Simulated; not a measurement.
## AlN (P6_3mc): V_N, q = +3

How does the lattice of AlN (P6_3mc) respond to V_N at charge +3, and which states lie at the filling edge? The model is a cell of 72 host atoms with 1 N taken out.

Main program and level: unnamed code; plane-wave PAW DFT, r2SCAN; relaxation and single points of a defect supercell at fixed charge in a uniform background.

### Step 1. The structure

The cell holds 71 atoms: 36 Al and 35 N. Its edges and angles: a = 9.320 Å, b = 9.320 Å, c = 9.957 Å, α = 90.0°, β = 90.0°, γ = 120.0°. It derives from AlN (space group P6_3mc). Nearest the centre at fractional (0.556, 0.444, 0.440): Al26 at 1.89 Å, Al57 at 1.89 Å, Al34 at 1.89 Å, Al33 at 1.90 Å, N63 at 3.07 Å, N32 at 3.07 Å, N28 at 3.07 Å, N59 at 3.07 Å. The cell carries charge +3.

Coordinates:

```xyz
71
Lattice="9.3201 0.0000 0.0000 -4.6600 8.0714 0.0000 0.0000 0.0000 9.9571" Properties=species:S:1:pos:R:3 pbc="T T T"
Al    1.5533    0.8968    2.4853
Al    0.0000    1.7937    4.9746
N     1.5533    0.8968    4.3851
N     0.0000    1.7937    1.8958
Al    1.5533    0.8968    7.4639
Al    0.0000    1.7937    9.9532
N     1.5533    0.8968    9.3637
N     0.0000    1.7937    6.8744
Al    0.0000    3.5873    2.4853
Al   -1.5533    4.4841    4.9746
N     0.0000    3.5873    4.3851
N    -1.5533    4.4841    1.8958
Al    0.0000    3.5873    7.4639
Al   -1.5533    4.4841    9.9532
N     0.0000    3.5873    9.3637
N    -1.5533    4.4841    6.8744
Al   -1.5533    6.2778    2.4853
Al   -3.1067    7.1746    4.9746
N    -1.5533    6.2778    4.3851
N    -3.1067    7.1746    1.8958
Al   -1.5533    6.2778    7.4639
Al   -3.1067    7.1746    9.9532
N    -1.5533    6.2778    9.3637
N    -3.1067    7.1746    6.8744
Al    4.6600    0.8968    2.4853
Al    3.1067    1.7937    4.9746
N     4.6600    0.8968    4.3851
N     3.1067    1.7937    1.8958
Al    4.6600    0.8968    7.4639
Al    3.1067    1.7937    9.9532
N     4.6600    0.8968    9.3637
N     3.1067    1.7937    6.8744
Al    3.1067    3.5873    2.4853
Al    1.5533    4.4841    4.9746
N     1.5533    4.4841    1.8958
Al    3.1067    3.5873    7.4639
Al    1.5533    4.4841    9.9532
N     3.1067    3.5873    9.3637
N     1.5533    4.4841    6.8744
Al    1.5533    6.2778    2.4853
Al    0.0000    7.1746    4.9746
N     1.5533    6.2778    4.3851
N     0.0000    7.1746    1.8958
Al    1.5533    6.2778    7.4639
Al    0.0000    7.1746    9.9532
N     1.5533    6.2778    9.3637
N     0.0000    7.1746    6.8744
Al    7.7667    0.8968    2.4853
Al    6.2134    1.7937    4.9746
N     7.7667    0.8968    4.3851
N     6.2134    1.7937    1.8958
Al    7.7667    0.8968    7.4639
Al    6.2134    1.7937    9.9532
N     7.7667    0.8968    9.3637
N     6.2134    1.7937    6.8744
Al    6.2134    3.5873    2.4853
Al    4.6600    4.4841    4.9746
N     6.2134    3.5873    4.3851
N     4.6600    4.4841    1.8958
Al    6.2134    3.5873    7.4639
Al    4.6600    4.4841    9.9532
N     6.2134    3.5873    9.3637
N     4.6600    4.4841    6.8744
Al    4.6600    6.2778    2.4853
Al    3.1067    7.1746    4.9746
N     4.6600    6.2778    4.3851
N     3.1067    7.1746    1.8958
Al    4.6600    6.2778    7.4639
Al    3.1067    7.1746    9.9532
N     4.6600    6.2778    9.3637
N     3.1067    7.1746    6.8744
```

The host's dielectric constants go in as inputs: (4.48, 4.48, 4.71) for the electrons alone, (8.13, 8.13, 9.66) with the ions, from a response run on this crystal (DFPT, PBEsol) at that run's own cell.

The cell's shortest repeat is 9.3 Å.

### Step 2. Geometry, r2SCAN

Each atom starts 0.05 Å or so off its site in a random direction: a symmetric start keeps its symmetry, and would miss off-centre moves and Jahn–Teller distortions. Forces are taken at one point at (¼, ¼, ¼). The cell holds 3 electrons fewer than the neutral one, with a uniform background that keeps it neutral on the whole.

Input file qp3.relax/input.yaml:

```yaml
crystal:
  lattice:
    - [9.32008818, 9.0e-08, 0.0]
    - [-4.66004417, 8.07143309, 0.0]
    - [0.0, 0.0, 9.95712071]
  atoms:
    - { symbol: Al, position: [0.22222222, 0.11111111, 0.24960226] }
    - { symbol: Al, position: [0.11111111, 0.22222222, 0.49960226] }
    - { symbol: "N", position: [0.22222222, 0.11111111, 0.44039774] }
    - { symbol: "N", position: [0.11111111, 0.22222222, 0.19039774] }
    - { symbol: Al, position: [0.22222222, 0.11111111, 0.74960226] }
    - { symbol: Al, position: [0.11111111, 0.22222222, 0.99960226] }
    - { symbol: "N", position: [0.22222222, 0.11111111, 0.94039774] }
    - { symbol: "N", position: [0.11111111, 0.22222222, 0.69039774] }
    - { symbol: Al, position: [0.22222222, 0.44444444, 0.24960226] }
    - { symbol: Al, position: [0.11111111, 0.55555556, 0.49960226] }
    - { symbol: "N", position: [0.22222222, 0.44444444, 0.44039774] }
    - { symbol: "N", position: [0.11111111, 0.55555556, 0.19039774] }
    - { symbol: Al, position: [0.22222222, 0.44444444, 0.74960226] }
    - { symbol: Al, position: [0.11111111, 0.55555556, 0.99960226] }
    - { symbol: "N", position: [0.22222222, 0.44444444, 0.94039774] }
    - { symbol: "N", position: [0.11111111, 0.55555556, 0.69039774] }
    - { symbol: Al, position: [0.22222222, 0.77777778, 0.24960226] }
    - { symbol: Al, position: [0.11111111, 0.88888889, 0.49960226] }
    - { symbol: "N", position: [0.22222222, 0.77777778, 0.44039774] }
    - { symbol: "N", position: [0.11111111, 0.88888889, 0.19039774] }
    - { symbol: Al, position: [0.22222222, 0.77777778, 0.74960226] }
    - { symbol: Al, position: [0.11111111, 0.88888889, 0.99960226] }
    - { symbol: "N", position: [0.22222222, 0.77777778, 0.94039774] }
    - { symbol: "N", position: [0.11111111, 0.88888889, 0.69039774] }
    - { symbol: Al, position: [0.55555556, 0.11111111, 0.24960226] }
    - { symbol: Al, position: [0.44444444, 0.22222222, 0.49960226] }
    - { symbol: "N", position: [0.55555556, 0.11111111, 0.44039774] }
    - { symbol: "N", position: [0.44444444, 0.22222222, 0.19039774] }
    - { symbol: Al, position: [0.55555556, 0.11111111, 0.74960226] }
    - { symbol: Al, position: [0.44444444, 0.22222222, 0.99960226] }
    - { symbol: "N", position: [0.55555556, 0.11111111, 0.94039774] }
    - { symbol: "N", position: [0.44444444, 0.22222222, 0.69039774] }
    - { symbol: Al, position: [0.55555556, 0.44444444, 0.24960226] }
    - { symbol: Al, position: [0.44444444, 0.55555556, 0.49960226] }
    - { symbol: "N", position: [0.44444444, 0.55555556, 0.19039774] }
    - { symbol: Al, position: [0.55555556, 0.44444444, 0.74960226] }
    - { symbol: Al, position: [0.44444444, 0.55555556, 0.99960226] }
    - { symbol: "N", position: [0.55555556, 0.44444444, 0.94039774] }
    - { symbol: "N", position: [0.44444444, 0.55555556, 0.69039774] }
    - { symbol: Al, position: [0.55555556, 0.77777778, 0.24960226] }
    - { symbol: Al, position: [0.44444444, 0.88888889, 0.49960226] }
    - { symbol: "N", position: [0.55555556, 0.77777778, 0.44039774] }
    - { symbol: "N", position: [0.44444444, 0.88888889, 0.19039774] }
    - { symbol: Al, position: [0.55555556, 0.77777778, 0.74960226] }
    - { symbol: Al, position: [0.44444444, 0.88888889, 0.99960226] }
    - { symbol: "N", position: [0.55555556, 0.77777778, 0.94039774] }
    - { symbol: "N", position: [0.44444444, 0.88888889, 0.69039774] }
    - { symbol: Al, position: [0.88888889, 0.11111111, 0.24960226] }
    - { symbol: Al, position: [0.77777778, 0.22222222, 0.49960226] }
    - { symbol: "N", position: [0.88888889, 0.11111111, 0.44039774] }
    - { symbol: "N", position: [0.77777778, 0.22222222, 0.19039774] }
    - { symbol: Al, position: [0.88888889, 0.11111111, 0.74960226] }
    - { symbol: Al, position: [0.77777778, 0.22222222, 0.99960226] }
    - { symbol: "N", position: [0.88888889, 0.11111111, 0.94039774] }
    - { symbol: "N", position: [0.77777778, 0.22222222, 0.69039774] }
    - { symbol: Al, position: [0.88888889, 0.44444444, 0.24960226] }
    - { symbol: Al, position: [0.77777778, 0.55555556, 0.49960226] }
    - { symbol: "N", position: [0.88888889, 0.44444444, 0.44039774] }
    - { symbol: "N", position: [0.77777778, 0.55555556, 0.19039774] }
    - { symbol: Al, position: [0.88888889, 0.44444444, 0.74960226] }
    - { symbol: Al, position: [0.77777778, 0.55555556, 0.99960226] }
    - { symbol: "N", position: [0.88888889, 0.44444444, 0.94039774] }
    - { symbol: "N", position: [0.77777778, 0.55555556, 0.69039774] }
    - { symbol: Al, position: [0.88888889, 0.77777778, 0.24960226] }
    - { symbol: Al, position: [0.77777778, 0.88888889, 0.49960226] }
    - { symbol: "N", position: [0.88888889, 0.77777778, 0.44039774] }
    - { symbol: "N", position: [0.77777778, 0.88888889, 0.19039774] }
    - { symbol: Al, position: [0.88888889, 0.77777778, 0.74960226] }
    - { symbol: Al, position: [0.77777778, 0.88888889, 0.99960226] }
    - { symbol: "N", position: [0.88888889, 0.77777778, 0.94039774] }
    - { symbol: "N", position: [0.77777778, 0.88888889, 0.69039774] }
  host:
    repeats: [3, 3, 2]
    atoms:
      - { symbol: Al, position: [0.66666667, 0.33333333, 0.49920451] }
      - { symbol: Al, position: [0.33333333, 0.66666667, 0.99920451] }
      - { symbol: "N", position: [0.66666667, 0.33333333, 0.88079549] }
      - { symbol: "N", position: [0.33333333, 0.66666667, 0.38079549] }
total_charge: 3
basis:
  ecutwfc: 500
  xc_grid: 2
hamiltonian:
  xc: r2scan
kpoints:
  mp_grid: { grid: [1, 1, 1], shift: [0.25, 0.25, 0.25] }
scf:
  occupations: { method: fixed }
  max_iter: 60
output:
  forces: true
  charged_corrections:
    epsilon: [4.48, 4.48, 4.71]
    static_epsilon: [8.13, 8.13, 9.66]
    defect_position: [0.555556, 0.444444, 0.440398]
relax:
  f_tol: 0.02
  max_steps: 80
  random_displacement: { amplitude: 0.05, seed: 6720 }
checkpoint:
  write: "../qp3.relax.run"
  compress: false
  write_wavefunctions: true
  write_every: 100000
```

Started as:

```bash
$ dft run input.yaml --threads 4 --pin off --max-ram 7536MiB --backend cpu --events-out ev --progress --plain --runs-dir out
```

Numbers of over 12 decimals in the logs are rounded to 6 here.

What it wrote:

```text
[... repeated set-up lines and file paths are left out, and long positions are rounded to six places ...]
Engine: dft, aarch64-unknown-linux-gnu
Pseudopotentials: kind: paw
Pseudopotential: Al, paw, valence charge 3, recommended cutoff 500 eV (meta_gga), Al.paw
Pseudopotential: N, paw, valence charge 5, recommended cutoff 500 eV (meta_gga), N.paw
Functional definition: r2SCAN
  parameter k0 = 0.174
  parameter k1 = 0.065
  parameter a1 = 4.9479
  exchange = r2scan_x(k0 = k0, k1 = k1, a1 = a1)
  correlation = r2scan_c
Crystal: 71 atoms, lattice volume = 749.039 Å³
Basis set: ecut = 500 eV, 18913 PW (Γ), exchange–correlation on 144×144×150 points (8 copies of the dense FFT grid, shifted against one another)
Bands: 211, of which v1, the nominal top of the filled ones, is band 140 counted from 1 (139 counted from 0)
Symmetry: 1 space group operations
k-points: 1
Non-local potential: Al, projectors of the file, l = 0: 2, l = 1: 2, l = 2: 1
Non-local potential: N, projectors of the file, l = 0: 2, l = 1: 2, l = 2: 1
PAW form: soft (Blöchl's): semilocal exchange-correlation on the pseudo side does not see the compensation charge
PAW frozen core: Al, regenerated for the run's functional (the file was generated under x = pbe(κ = 0.804, μ = 0.219515), c = pbe(β = 0.066725))
PAW frozen core: N, regenerated for the run's functional (the file was generated under x = pbe(κ = 0.804, μ = 0.219515), c = pbe(β = 0.066725))
PAW one-centre angular grid: Al, 302 points (default); XC on 160 Gauss nodes
PAW one-centre angular grid: N, 302 points (default); XC on 160 Gauss nodes
Initial density: superposition of atomic densities (neutral atoms scaled as one to the charged cell's electrons: chi_scale 0, normalization atom), corrected by the library's trained network
Initial wavefunctions: pseudopotential atomic-orbital guess
Functional: x = r2scan, c = r2scan; τ floored in thin density (d = 2e-4 eV/Å³)
SCF iter   1: F=—  HF=-33057.202813 eV  |F-HF|=—  |Δ(HF+E_count)|=         —  Δρ=2.25e-2  dr2=1.32e1  dr2_τ=6.27e0  ethr=1.77e-3  ⟨swp⟩=5.0  Hψ=725  notcnv=0  defer=67
preconditioner: auto → Resta (q_TF=auto, 2.316 Å⁻¹)  ε∞=3.6  [insulator: Δε(μ)=0.965 eV  Ē_g=14.170 eV  n_scr=144 (ndim 8)  ℏωp=22.7 eV  f_vac=0.000  ε∞_Penn≈3.6]
SCF iter   2: F=—  HF=-33057.124302 eV  |F-HF|=—  |Δ(HF+E_count)|=   7.85e-2  Δρ=1.12e-2  dr2=1.83e0  dr2_τ=1.72e-1  ethr=1.77e-3  ⟨swp⟩=4.0  Hψ=365  notcnv=0  defer=68
SCF iter   3: F=—  HF=-33057.058410 eV  |F-HF|=—  |Δ(HF+E_count)|=   6.59e-2  Δρ=7.82e-3  dr2=6.89e-1  dr2_τ=5.15e-2  ethr=6.55e-4  ⟨swp⟩=2.0  Hψ=221  notcnv=0  defer=69
SCF iter   4: F=—  HF=-33057.002608 eV  |F-HF|=—  |Δ(HF+E_count)|=   5.58e-2  Δρ=4.74e-3  dr2=2.82e-1  dr2_τ=2.04e-2  ethr=2.46e-4  ⟨swp⟩=2.0  Hψ=167  notcnv=0  defer=68
SCF iter   5: F=—  HF=-33056.984624 eV  |F-HF|=—  |Δ(HF+E_count)|=   1.80e-2  Δρ=2.78e-3  dr2=1.08e-1  dr2_τ=6.23e-3  ethr=1.01e-4  ⟨swp⟩=2.0  Hψ=146  notcnv=0  defer=69
SCF iter   6: F=—  HF=-33056.979321 eV  |F-HF|=—  |Δ(HF+E_count)|=   5.30e-3  Δρ=1.30e-3  dr2=1.45e-2  dr2_τ=1.37e-3  ethr=3.86e-5  ⟨swp⟩=2.0  Hψ=146  notcnv=0  defer=69
SCF iter   7: F=—  HF=-33056.978194 eV  |F-HF|=—  |Δ(HF+E_count)|=   1.13e-3  Δρ=6.92e-4  dr2=5.46e-3  dr2_τ=1.72e-4  ethr=5.19e-6  ⟨swp⟩=2.0  Hψ=146  notcnv=0  defer=69
SCF iter   8: F=—  HF=-33056.977464 eV  |F-HF|=—  |Δ(HF+E_count)|=   7.30e-4  Δρ=3.01e-4  dr2=1.23e-3  dr2_τ=8.03e-5  ethr=1.95e-6  ⟨swp⟩=2.0  Hψ=212  notcnv=0  defer=68
SCF iter   9: F=—  HF=-33056.977471 eV  |F-HF|=—  |Δ(HF+E_count)|=   7.65e-6  Δρ=1.80e-4  dr2=4.85e-4  dr2_τ=1.28e-5  ethr=4.40e-7  ⟨swp⟩=2.0  Hψ=145  notcnv=0  defer=69
SCF iter  10: F=—  HF=-33056.977482 eV  |F-HF|=—  |Δ(HF+E_count)|=   1.02e-5  Δρ=6.95e-5  dr2=4.84e-5  dr2_τ=2.07e-6  ethr=1.73e-7  ⟨swp⟩=1.0  Hψ=144  notcnv=0  defer=69
SCF iter  11: F=-33056.977488 eV  HF=-33056.977491 eV  |F-HF|=2.44e-6  |Δ(HF+E_count)|=   8.90e-6  Δρ=2.60e-5  dr2=6.73e-6  dr2_τ=5.70e-7  ethr=3.57e-9  ⟨swp⟩=2.0  Hψ=604  notcnv=0
SCF 1 converged in 11 iterations: F = -33056.977488 eV  dr2 = 6.73e-6
  greatest PAW one-centre occupation: 0.798 electrons in one spin orbital (limit 2), on the N atom at site 27 (counted from 0), in its partial waves of l = 0
relax step   1: F+E_penalty+E_count = -33056.97748813 eV  Δ(F+E_penalty+E_count) = +0.000e0 eV  max|allowed force component| = 1.867e0 eV/Å  Δτ_max = 0.0000 Å  (11 SCF iters, dr2 threshold 1.00e-5 eV, accepted)
[... the SCF cycles and remarks between the steps are left out from here to the last step ...]
relax step   2: F+E_penalty+E_count = -33059.15686076 eV  Δ(F+E_penalty+E_count) = -2.179e0 eV  max|allowed force component| = 2.168e0 eV/Å  Δτ_max = 0.1399 Å  (8 SCF iters, dr2 threshold 1.00e-4 eV, accepted)
relax step   3: F+E_penalty+E_count = -33061.05937325 eV  Δ(F+E_penalty+E_count) = -1.903e0 eV  max|allowed force component| = 1.276e0 eV/Å  Δτ_max = 0.1951 Å  (6 SCF iters, dr2 threshold 1.00e-4 eV, accepted)
relax step   4: F+E_penalty+E_count = -33061.41743556 eV  Δ(F+E_penalty+E_count) = -3.581e-1 eV  max|allowed force component| = 4.041e-1 eV/Å  Δτ_max = 0.1953 Å  (6 SCF iters, dr2 threshold 1.00e-4 eV, accepted)
relax step   5: F+E_penalty+E_count = -33061.48721393 eV  Δ(F+E_penalty+E_count) = -6.978e-2 eV  max|allowed force component| = 3.372e-1 eV/Å  Δτ_max = 0.1191 Å  (5 SCF iters, dr2 threshold 1.64e-5 eV, accepted)
relax step   6: F+E_penalty+E_count = -33061.51454636 eV  Δ(F+E_penalty+E_count) = -2.733e-2 eV  max|allowed force component| = 1.086e-1 eV/Å  Δτ_max = 0.0329 Å  (5 SCF iters, dr2 threshold 1.14e-5 eV, accepted)
relax step   7: F+E_penalty+E_count = -33061.51842407 eV  Δ(F+E_penalty+E_count) = -3.878e-3 eV  max|allowed force component| = 3.829e-2 eV/Å  Δτ_max = 0.0265 Å  (5 SCF iters, dr2 threshold 1.22e-6 eV, accepted)
relax step   8: F+E_penalty+E_count = -33061.51849601 eV  Δ(F+E_penalty+E_count) = -7.193e-5 eV  max|allowed force component| = 2.767e-2 eV/Å  Δτ_max = 0.0051 Å  (6 SCF iters, accepted)
SCF iter   1: F=—  HF=-33061.519634 eV  |F-HF|=—  |Δ(HF+E_count)|=         —  Δρ=1.93e-4  dr2=3.74e-4  dr2_τ=1.21e-3  ethr=9.88e-7  ⟨swp⟩=4.0  Hψ=410  notcnv=0  defer=69
SCF iter   2: F=—  HF=-33061.519512 eV  |F-HF|=—  |Δ(HF+E_count)|=   1.22e-4  Δρ=1.07e-4  dr2=1.10e-4  dr2_τ=1.45e-6  ethr=1.34e-7  ⟨swp⟩=2.0  Hψ=323  notcnv=0  defer=67
SCF iter   3: F=—  HF=-33061.519499 eV  |F-HF|=—  |Δ(HF+E_count)|=   1.31e-5  Δρ=2.57e-5  dr2=3.55e-6  dr2_τ=7.88e-7  ethr=3.92e-8  ⟨swp⟩=2.0  Hψ=268  notcnv=0  defer=67
SCF iter   4: F=—  HF=-33061.518917 eV  |F-HF|=—  |Δ(HF+E_count)|=   5.82e-4  Δρ=9.67e-6  dr2=4.55e-7  dr2_τ=5.70e-8  ethr=1.27e-9  ⟨swp⟩=2.0  Hψ=284  notcnv=0  defer=67
SCF iter   5: F=-33061.518917 eV  HF=-33061.518917 eV  |F-HF|=3.62e-9  |Δ(HF+E_count)|=   2.06e-7  Δρ=2.71e-6  dr2=4.84e-8  dr2_τ=4.41e-9  ethr=3.57e-11  ⟨swp⟩=4.0  Hψ=567  notcnv=0
SCF 9 converged in 5 iterations: F = -33061.518917 eV  dr2 = 4.84e-8
relax step   9: F+E_penalty+E_count = -33061.51891740 eV  Δ(F+E_penalty+E_count) = -4.214e-4 eV  max|allowed force component| = 3.777e-3 eV/Å  Δτ_max = 0.0017 Å  (5 SCF iters, accepted)
NSCF: frozen V_eff on 1 k-points
the band table was solved once a step of the walk had ended and its energy, with any forces and stress, was formed, with the checks that follow a solve (1178 applications of the Hamiltonian). They found nothing against the state; [...]
iter 1 solved again at ethr=1.74e-11 eV; its pass at ethr=3.10e-3 eV (dr2=4.87e-8 eV) is discarded
SCF iter   1: F=—  HF=-33061.518917 eV  |F-HF|=—  |Δ(HF+E_count)|=         —  Δρ=2.71e-6  dr2=4.84e-8  dr2_τ=4.41e-9  ethr=1.74e-11  ⟨swp⟩=1.0  Hψ=587  notcnv=0
SCF iter   2: F=-33061.518917 eV  HF=-33061.518917 eV  |F-HF|=3.66e-9  |Δ(HF+E_count)|=  3.06e-10  Δρ=1.54e-6  dr2=1.54e-8  dr2_τ=6.11e-10  ethr=1.73e-11  ⟨swp⟩=3.0  Hψ=460  notcnv=0
SCF 10 converged in 2 iterations: F = -33061.518917 eV  dr2 = 1.54e-8
NSCF: frozen V_eff on 1 k-points
the band table was solved once a step of the walk had ended and its energy, with any forces and stress, was formed, with the checks that follow a solve (760 applications of the Hamiltonian). They found nothing against the state; [...]
SCF converged after 2 iterations
Free energy (F): -33061.518917 eV
Harris-Foulkes:  -33061.518917 eV  (|F-HF|=3.66e-9)
Internal energy: -33061.518917 eV  (E = F + TS)
E sigma→0 (E₀):  -33061.518917 eV
Fermi energy:    6.587904 eV
--- Per-component energies (eV) ---
  E_band       = 362.829561
  E_kinetic    = 5608.565790
  E_local      = -8326.083006  (includes V_loc(G=0)·N_el)
  E_nonlocal   = 1906.875388
  E_hartree    = 2970.490384
  E_xc         = -3471.430355
  E_vxc        = -4166.731142  (∫ρ·V_xc dr)
  E_paw        = -21557.470912  (= ΣΔE_a)
  E_vpaw       = -824.542326  (= ΣTr[D̂ρ^β])
  E_aug_tail   = 0.000656  (compensation charges beyond the density's cutoff)
  E_vtau       = 223.763827  (kinetic-family band-sum trace: ∫τ·v_τ [+ j·A + Jᵃ·Aᵃ] dr)
  E_ewald      = -10189.268213
  E_core_change = -3.198650  (= ΣΔE_core)
  E_smearing   = -0.000000  (= −TS)
  E_closure    = -0.000000  (closes the sum)
  E_deformation_potential = 51.287602  (in the stress; not in F)
  Σ components = -33061.518917   (vs F -33061.518917, Δ=0.00e0)
--- Forces (eV/Å), atoms counted from 1 ---
  atom   1  Al    -0.00034408     0.00007803    -0.00078451
  atom   2  Al     0.00124642    -0.00022974     0.00013331
  [... 23 atoms left out ...]
  atom  26  Al    -0.00052875     0.00093177    -0.00107264
  [... 1 atom left out ...]
  atom  28  N      0.00099543     0.00098556    -0.00085508
  [... 3 atoms left out ...]
  atom  32  N      0.00088845    -0.00052212     0.00221615
  atom  33  Al     0.00034835    -0.00008300    -0.00268014
  atom  34  Al     0.00067280     0.00036394     0.00046492
  atom  35  N     -0.00098380     0.00010676     0.00206422
  [... 3 atoms left out ...]
  atom  39  N      0.00089094    -0.00116815    -0.00014018
  [... 17 atoms left out ...]
  atom  57  Al    -0.00064622     0.00068636    -0.00126685
  [... 1 atom left out ...]
  atom  59  N      0.00034203    -0.00201468    -0.00026891
  [... 3 atoms left out ...]
  atom  63  N      0.00127754    -0.00081391     0.00144276
  [... 8 atoms left out ...]
  max |Σ_I F_I| component: 2.46e-2 eV/Å
--- Charged-cell corrections in eV (Makov–Payne, q = +3.000 e, ε = [8.130, 8.130, 9.660]) ---
  F (periodic)     = -33061.518917  (uncorrected; the corrections below are reported, never added to it)
  E_corr1          = +2.368068  (monopole, q²α_M/2ε̄L, of the cell on which ε is isotropic)
  F Makov-Payne    = -33059.150849  (F + E_corr1; no measured alignment; for a localised charge, not one spread in a band: unchecked)
  no potential alignment in this run, which stands beside a crystal: run the host's input off dft write-host-input, and read the two finished runs by dft place-levels (neither reads a slab, a wire or a sheet, whose cell leaves a vacuum)
--- Band table (eV) ---
  k-point 0: bands = ["-8.8971", "-8.6459", "-8.5564", "-8.4250", [... 203 left out ...] "17.6537", "17.6711", "17.6886", "17.7276"]
--- Relaxed structure (9 steps of the walk, 9 accepted, 0 SCFs on fresh bases) ---
  F+E_penalty+E_count = -33061.51891740 eV   max|allowed force component| = 3.777e-3 eV/Å
  atoms:
    - { symbol: Al, position: [0.221616, 0.111174, 0.246800] }
    - { symbol: Al, position: [0.109141, 0.220968, 0.500744] }
    [... 23 atoms left out ...]
    - { symbol: Al, position: [0.422648, 0.178263, 0.513652] }
    [... 1 atom left out ...]
    - { symbol: N, position: [0.443284, 0.218950, 0.188008] }
    [... 3 atoms left out ...]
    - { symbol: N, position: [0.445600, 0.223546, 0.692774] }
    - { symbol: Al, position: [0.555856, 0.444242, 0.183604] }
    - { symbol: Al, position: [0.422904, 0.577203, 0.513742] }
    - { symbol: N, position: [0.443400, 0.556662, 0.187934] }
    [... 3 atoms left out ...]
    - { symbol: N, position: [0.445749, 0.554414, 0.692830] }
    [... 17 atoms left out ...]
    - { symbol: Al, position: [0.821836, 0.577418, 0.513651] }
    [... 1 atom left out ...]
    - { symbol: N, position: [0.781140, 0.556808, 0.187991] }
    [... 3 atoms left out ...]
    - { symbol: N, position: [0.776530, 0.554448, 0.692773] }
    [... 8 atoms left out ...]
```

The job ended after 1.8 min (4 threads of Arm Neoverse V1, shared host; peak memory 1.6 GiB; 7 min of CPU time).

(Continued in part 2 of 2.)

[Logs are printed without paths, hosts, clocks, repeated set-up lines and the standing remarks that a program may print on its own settings, such as how far it seeks lower states.]

[Hosts, paths, dates, database ids (printed as entryN), source tags and the programs' standing remarks are cut or masked in the printed files.]

[A defect's name tells the site on which it was built; relaxed atoms can leave that site.]

[For some hosts the program warned that the k-mesh of the response run may be too coarse for force constants and the static dielectric constant; such warnings are not shown here.]
